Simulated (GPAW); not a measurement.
SnO2 (Cassiterite), treated twice.

```xyz
6
Lattice="4.7380 0.0000 0.0000 0.0000 4.7380 0.0000 0.0000 0.0000 3.1865" Properties=species:S:1:pos:R:3 pbc="T T T"
Sn    0.0000    0.0000    0.0000
Sn    2.3690    2.3690    1.5933
O     1.4550    1.4550    0.0000
O     0.9140    3.8240    1.5933
O     3.2830    3.2830    0.0000
O     3.8240    0.9140    1.5933
```

The cell and positions come from the Crystallography Open Database and are kept as given unless a step says otherwise.

The first (GPAW, G0W0 on PBE, PAW, 4×4×6 mesh, 162 bands, screening to 100 eV, Godby-Needs plasmon pole) moved the gap on the mesh from 1.31 eV to 3.04 eV.

Q: What gap does the second give (GPAW, G0W0 with rALDA vertex on PBE, PAW, 4×4×6 mesh, 75 bands, screening to 60 eV, Godby-Needs plasmon pole)?

3.12 eV, that is +0.08 eV from the first. 

These stock PAW sets were not made for GW.

In the G0W0 with rALDA vertex run levels were corrected at 1 k point alone, so a gap called «on the mesh» is the least over those, and an edge elsewhere would be missed.

Measured cost of this study's runs, whether or not they are used above (GPAW, PBE, SnO2, 6 atoms, k-mesh 4×4×6, cutoff 600 eV), all on 4 MPI ranks of Intel Xeon 6975P-C (Granite Rapids), shared host:

| run | bands | screening cutoff | frequencies | wall time |
| --- | --- | --- | --- | --- |
| states at fixed density | 172 | – | – | 1.7 min |
| GW | 162 | 100 eV | plasmon pole | 21 min |
| GW | 75 | 60 eV | plasmon pole | 5.4 min |

Each time is that of one step. Some steps read the files of earlier runs, which need not all be listed here.

[Paths, hosts, dates, memory and timing lines, banners, echoed tables and standing remarks are left out of the program output.]

[Logs are printed without paths, hosts, clocks, repeated set-up lines and the standing remarks that a program may print on its own settings, such as how far it seeks lower states.]

[Runs of the session that timed out or met a known fault of the program may be left out.]

[Hosts, paths, dates, database ids (printed as entryN), source tags and the programs' standing remarks are cut or masked in the printed files.]
